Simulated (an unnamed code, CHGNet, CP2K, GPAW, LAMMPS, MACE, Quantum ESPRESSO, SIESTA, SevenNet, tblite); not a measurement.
# Quantum ESPRESSO on water on Al(111) at 330 K (96 atoms): settings against a plane-wave reference

Wanted: Quantum ESPRESSO inputs and outputs for water on Al(111) at 330 K (96 atoms), checked against a plane-wave reference.

Method: the method is named at each step, in Quantum ESPRESSO 7.5.

### Step 1. The structure

The cell holds 96 atoms: 36 Al, 20 O and 40 H. Its edges and angles: a = 8.591 Å, b = 9.920 Å, c = 23.017 Å, α = 90.0°, β = 90.0°, γ = 90.0°. It derives from Al (Al(111), 3 layers of 3 x 4 atoms, a = 4.05 A). 20 H2O placed at random, at 0.997 g/cm³, on a fixed slab of Al(111), 3 layers of 3 x 4 atoms, a = 4.05 Å, under 10 Å of vacuum; overlaps pushed apart, then 10 ps at 400 K with 12-6 metals of Heinz, Vaia, Farmer and Naik (J. Phys. Chem. C 112, 17281 (2008)); SPC/E water (Berendsen, Grigera and Straatsma, J. Phys. Chem. 91, 6269 (1987)). Snapshot after 20 ps at 330 K and fixed volume. Regions: solid, 36 atoms (36 Al); liquid, 60 atoms (20 O and 40 H). Vacuum lies along c.

The yardstick, on the same geometry:

| Quantity | Value |
| --- | --- |
| method | Kohn-Sham DFT, PBE, PAW, plane waves (unnamed code); cutoff 420 eV, Γ point, fermi-dirac smearing of 0.05 eV; PAW set soft_2 |
| r.m.s. force component | 0.4285 eV/Å |
| longest force | 1.484 eV/Å |
| spacing of highest filled and lowest empty level | 0.3318 eV |
| SCF cycles | 11 |
| time | 32 s on 4 threads of Arm Neoverse N1, shared host |
| CPU time | 2 min |

### Step 2. PBE, sssp-1.3.0-efficiency, 60/480 Ry

Method: Kohn-Sham DFT, PBE, SSSP efficiency 1.3.0 pseudopotentials, plane waves.

pw.in reads:

```
&control
  calculation = 'scf'
  pseudo_dir = './pseudo'
  outdir = './tmp'
  disk_io = 'none'
  tprnfor = .true.
/
&system
  ibrav = 0
  nat = 96
  ntyp = 3
  ecutwfc = 60
  ecutrho = 480
  nosym = .true.
  occupations = 'smearing'
  smearing = 'fd'
  degauss = 0.003675
/
&electrons
  conv_thr = 4.8e-07
  electron_maxstep = 100
  mixing_beta = 0.2
  mixing_mode = 'local-TF'
  diagonalization = 'david'
/
ATOMIC_SPECIES
Al 26.982 Al.upf
O 15.999 O.upf
H 1.008 H.upf
CELL_PARAMETERS angstrom
8.59135 0.00000 0.00000
0.00000 9.92043 0.00000
0.00000 0.00000 23.01741
ATOMIC_POSITIONS crystal
Al 0.16667 0.08333 0.00000
Al 0.50000 0.08333 0.00000
Al 0.83334 0.08333 0.00000
Al 0.00000 0.33333 0.00000
Al 0.33334 0.33333 0.00000
Al 0.66667 0.33333 0.00000
Al 0.16667 0.58333 0.00000
Al 0.50000 0.58333 0.00000
Al 0.83334 0.58333 0.00000
Al 0.00000 0.83333 0.00000
Al 0.33334 0.83333 0.00000
Al 0.66667 0.83333 0.00000
Al 0.00000 0.16667 0.10159
Al 0.33334 0.16667 0.10159
Al 0.66667 0.16667 0.10159
Al 0.16667 0.41666 0.10159
Al 0.50000 0.41666 0.10159
Al 0.83334 0.41666 0.10159
Al 0.00000 0.66666 0.10159
Al 0.33334 0.66666 0.10159
Al 0.66667 0.66666 0.10159
Al 0.16667 0.91666 0.10159
Al 0.50000 0.91666 0.10159
Al 0.83334 0.91666 0.10159
Al 0.00000 0.00000 0.20317
Al 0.33334 0.00000 0.20317
Al 0.66667 0.00000 0.20317
Al 0.16667 0.25000 0.20317
Al 0.50000 0.25000 0.20317
Al 0.83334 0.25000 0.20317
Al 0.00000 0.50000 0.20317
Al 0.33334 0.50000 0.20317
Al 0.66667 0.50000 0.20317
Al 0.16667 0.75000 0.20317
Al 0.50000 0.75000 0.20317
Al 0.83334 0.75000 0.20317
O 0.73210 0.35438 0.52762
H 0.66547 0.37892 0.49361
H 0.67444 0.37365 0.56444
O 0.29990 0.20988 0.50251
H 0.39299 0.25524 0.48525
H 0.23247 0.27868 0.52188
O 0.02202 0.71410 0.47346
H 0.02162 0.62839 0.49632
H 0.07160 0.69790 0.43478
O 0.39605 0.62354 0.43108
H 0.40772 0.66323 0.39138
H 0.46233 0.67475 0.45915
O 0.41633 0.99826 0.42916
H 0.34668 0.06294 0.45001
H 0.52257 0.00097 0.44687
O 0.08467 0.78312 0.33946
H 0.02558 0.72417 0.31197
H 0.01827 0.86143 0.35104
O 0.69658 0.08968 0.32031
H 0.68421 0.99171 0.32944
[... 36 atom lines left out ...]
H 0.70766 0.82295 0.39394
O 0.03849 0.98938 0.49149
H 0.04059 0.88878 0.48881
H 0.14714 0.02412 0.49581
K_POINTS gamma
```

The run is started by

```console
$ OMP_NUM_THREADS=1 mpirun -np 4 pw.x -in pw.in > output.txt
```

Log:

```text
Program PWSCF
     gamma-point specific algorithms are used
     one sub-group per band group will be used
     scalapack distributed-memory algorithm (size of sub-group:  2*  2 procs)
     Parallelization info
     sticks:   dense  smooth     PW     G-vecs:    dense   smooth      PW
     Min        2908    1453    363               587861   207803   25976
     Max        2911    1456    364               587884   207816   25980
     Sum       11635    5817   1455              2351497   831231  103909
     bravais-lattice index     =            0
     lattice parameter (alat)  =      16.2353  a.u.
     unit-cell volume          =   13238.6885 (a.u.)^3
     number of atoms/cell      =           96
     number of atomic types    =            3
     number of electrons       =       268.00
     number of Kohn-Sham states=          161
     kinetic-energy cutoff     =      60.0000  Ry
     charge density cutoff     =     480.0000  Ry
     scf convergence threshold =      4.8E-07
     mixing beta               =       0.2000
     number of iterations used =            8  local-TF  mixing
     Exchange-correlation= PBE
                           (   1   4   3   4   0   0   0)
     crystal axes: (cart. coord. in units of alat)
               a(1) = (   1.000000   0.000000   0.000000 )
               a(2) = (   0.000000   1.154700   0.000000 )
               a(3) = (   0.000000   0.000000   2.679138 )
     reciprocal axes: (cart. coord. in units 2 pi/alat)
               b(1) = (  1.000000  0.000000  0.000000 )
               b(2) = (  0.000000  0.866026  0.000000 )
               b(3) = (  0.000000  0.000000  0.373254 )
     PseudoPot. # 1 for Al:
     Pseudo is Projector augmented-wave + core cor, Zval =  3.0
     PseudoPot. # 2 for O :
     Pseudo is Projector augmented-wave + core cor, Zval =  6.0
     PseudoPot. # 3 for H :
     Pseudo is Ultrasoft, Zval =  1.0
     atomic species   valence    mass     pseudopotential
     Al                3.00    26.98200     Al( 1.00)
     O                 6.00    15.99900     O ( 1.00)
     H                 1.00     1.00800     H ( 1.00)
     No symmetry found
   Cartesian axes
     number of k points=     1  Fermi-Dirac smearing, width (Ry)=  0.0037
                       cart. coord. in units 2pi/alat
        k(    1) = (   0.0000000   0.0000000   0.0000000), wk =   2.0000000
     Dense  grid:  1175749 G-vectors     FFT dimensions: ( 120, 135, 320)
     Smooth grid:   415616 G-vectors     FFT dimensions: (  81,  96, 216)
     Initial potential from superposition of free atoms
     starting charge     267.9171, renormalised to     268.0000
     negative rho (up, down):  2.264E-04 0.000E+00
     Starting wfcs are  264 randomized atomic wfcs
     Self-consistent Calculation
     iteration #  1     ecut=    60.00 Ry     beta= 0.20
     negative rho (up, down):  8.839E-08 0.000E+00
     total energy              =   -2304.02811252 Ry
     estimated scf accuracy    <       8.89202114 Ry
     iteration #  2     ecut=    60.00 Ry     beta= 0.20
     negative rho (up, down):  1.318E-08 0.000E+00
     total energy              =   -2302.13406915 Ry
     estimated scf accuracy    <       5.87583235 Ry
     iteration #  3     ecut=    60.00 Ry     beta= 0.20
     total energy              =   -2302.85345434 Ry
     estimated scf accuracy    <       1.17595159 Ry
     iteration #  4     ecut=    60.00 Ry     beta= 0.20
     total energy              =   -2302.80188027 Ry
     estimated scf accuracy    <       0.53367266 Ry
     iteration #  5     ecut=    60.00 Ry     beta= 0.20
     total energy              =   -2302.82500318 Ry
     estimated scf accuracy    <       0.16392432 Ry
     iteration #  6     ecut=    60.00 Ry     beta= 0.20
     total energy              =   -2302.82661108 Ry
     estimated scf accuracy    <       0.12097532 Ry
[...]
negative rho (up, down):  6.695E-04 0.000E+00
[...]
negative rho (up, down):  8.715E-04 0.000E+00
[...]
negative rho (up, down):  8.216E-03 0.000E+00
[...]
total energy              =   -2302.78985297 Ry
[...]
iteration # 30     ecut=    60.00 Ry     beta= 0.20
[...]
total energy              =   -2302.78985293 Ry
     estimated scf accuracy    <       0.00000149 Ry
     iteration # 31     ecut=    60.00 Ry     beta= 0.20
     negative rho (up, down):  6.705E-04 0.000E+00
     total energy              =   -2302.78985242 Ry
     estimated scf accuracy    <       0.00000143 Ry
     iteration # 32     ecut=    60.00 Ry     beta= 0.20
     negative rho (up, down):  5.875E-04 0.000E+00
     End of self-consistent calculation
          k = 0.0000 0.0000 0.0000 ( 51955 PWs)   bands (ev):
   -21.6481 -21.5274 -21.3131 -21.1943 -21.0668 -21.0123 -20.8126 -20.7575
   -20.6673 -20.6158 -20.5690 -20.4524 -20.3003 -20.2643 -20.1969 -20.1492
   -19.8877 -19.8453 -19.8052 -19.7690  -9.6525  -9.5092  -9.4724  -9.3657
    -9.2963  -9.1783  -9.1023  -9.0692  -9.0401  -8.9407  -8.8795  -8.7877
    -8.6873  -8.6426  -8.5861  -8.4716  -8.3919  -8.2877  -8.1817  -8.1629
    -7.9456  -7.4605  -7.4513  -7.3655  -6.9741  -6.9640  -6.6181  -6.3114
[...]
1.6582   1.6872   1.7311   1.8570   1.8801   1.8903   1.9095   2.7804
     2.8106   2.8428   2.9222   2.9633   3.0228   3.1150   3.3062   3.3426
     3.3977   3.5091   3.6536   3.8765   3.9790   4.1161   4.1492   4.2020
     4.2375
     the Fermi energy is     1.3357 ev
!    total energy              =   -2302.78985296 Ry
     estimated scf accuracy    <       0.00000015 Ry
     smearing contrib. (-TS)   =      -0.00276274 Ry
     internal energy E=F+TS    =   -2302.78709022 Ry
     The total energy is F=E-TS. E is the sum of the following terms:
     one-electron contribution =   -4300.78182418 Ry
     hartree contribution      =    2239.01466472 Ry
     xc contribution           =    -268.50680053 Ry
     ewald contribution        =    1465.99626090 Ry
     one-center paw contrib.   =   -1438.50939114 Ry
     convergence has been achieved in  32 iterations
     negative rho (up, down):  5.875E-04 0.000E+00
     Forces acting on atoms (cartesian axes, Ry/au):
     atom    1 type  1   force =     0.00352853   -0.00241610    0.02034783
     atom    2 type  1   force =    -0.00253006   -0.00027530    0.01872668
     atom    3 type  1   force =    -0.00136452   -0.00458369    0.01793181
     atom    4 type  1   force =    -0.00077694   -0.00113141    0.02046788
     atom    5 type  1   force =    -0.00056314   -0.00098780    0.01896652
     atom    6 type  1   force =     0.00090393    0.00057064    0.01812322
[...]
atom   94 type  2   force =     0.03720647   -0.00079282   -0.00750120
     atom   95 type  3   force =     0.01263484    0.02169568    0.00349766
     atom   96 type  3   force =    -0.04261302   -0.01541199    0.00440969
     Total force =     0.278637     Total SCF correction =     0.000613
     Message from routine punch:
     Nothing written, as per user request (disk_io='none')
```

Banners, paths, timers and routine set-up lines are dropped from the logs unmarked, and long logs keep their key lines alone; longer cuts are marked.

Compared with the plane-wave run:

```
r.m.s. force component                  : 0.4222 eV/Å
r.m.s. difference of force components   : 11.01 meV/Å
longest difference of force vectors     : 38.92 meV/Å
force difference over r.m.s. force      : 2.57 %
slope of forces against the reference's : 0.9848
correlation of force components         : 0.9998
```

Length of the force difference by element (eV/Å):

```
element  atoms    mean    most
     Al     36  0.0023  0.0041
      H     40   0.028   0.039
      O     20  0.0083   0.018
```

Local excerpt of 10 atoms (numbers count through the whole input) about H39, which bears the longest force; x, y, z are measured from there.

```
atom      x      y      z  distance (Å)  bonds     Fx     Fy  Fz (eV/Å)
 H39   0.00   0.00   0.00          0.00      1   0.53  -0.16      -1.36
 O37   0.50  -0.19  -0.85          1.00      2  -0.31   0.17       0.74
 H38  -0.08   0.05  -1.63          1.63      1  -0.28  -0.13       0.48
 H86   0.44  -2.00  -1.40          2.48      1   0.47  -0.74      -0.19
 H89   2.40   0.05  -1.32          2.74      1   0.59   0.44      -0.47
 O64  -1.43  -0.22  -2.83          3.18      2   0.24   0.07      -0.12
 H41  -2.42  -1.17  -1.82          3.25      1  -0.60   0.11       0.06
 O85   0.59  -2.88  -1.85          3.47      2  -0.12   0.17       0.13
 H66  -2.02   0.58  -2.91          3.59      1   0.66  -0.06      -0.49
 O88   3.31   0.37  -1.58          3.68      2  -0.55   0.35      -0.06
```

Forces lie 2.6 % from the reference's.

The difference per atom is largest on H (0.028 eV/Å on average, against 0.0083 on O).

### Step 3. Summary of results

- force difference from the reference: QE PBE, sssp-1.3.0-efficiency, 60/480 Ry, 2.6 %

**Reading.** PBE on plane waves or a grid with other potentials, cutoffs or grids differs from the reference by 2.6 % (QE PBE, sssp-1.3.0-efficiency, 60/480 Ry) of the r.m.s. force; this holds the reference's own error, so differences of a few per cent don't tell which side is nearer the exact PBE result (QE's 60 Ry are 816 eV, against the reference's 420 eV). With short bonds to hydrogen, sets of potentials differ among themselves by several per cent in forces even at converged cutoffs, so the reference isn't exact here either. The network of contacts between molecules at the start is that of the classical potential that made the cell, and needn't be the one that DFT or experiment would give. The reference's PBE has no dispersion term, which matters for the binding between molecules or layers. The electronic-structure runs sample only Γ, in a cell whose shortest periodic width is 9 Å.

[Also dropped from logs without a mark: logging warnings of Python, and SIESTA's first energy breakdown and zero terms.]

[Logs are printed without paths, hosts, clocks, repeated set-up lines and the standing remarks that a program may print on its own settings, such as how far it seeks lower states.]

[Hosts, paths, dates, database ids (printed as entryN), source tags and the programs' standing remarks are cut or masked in the printed files.]
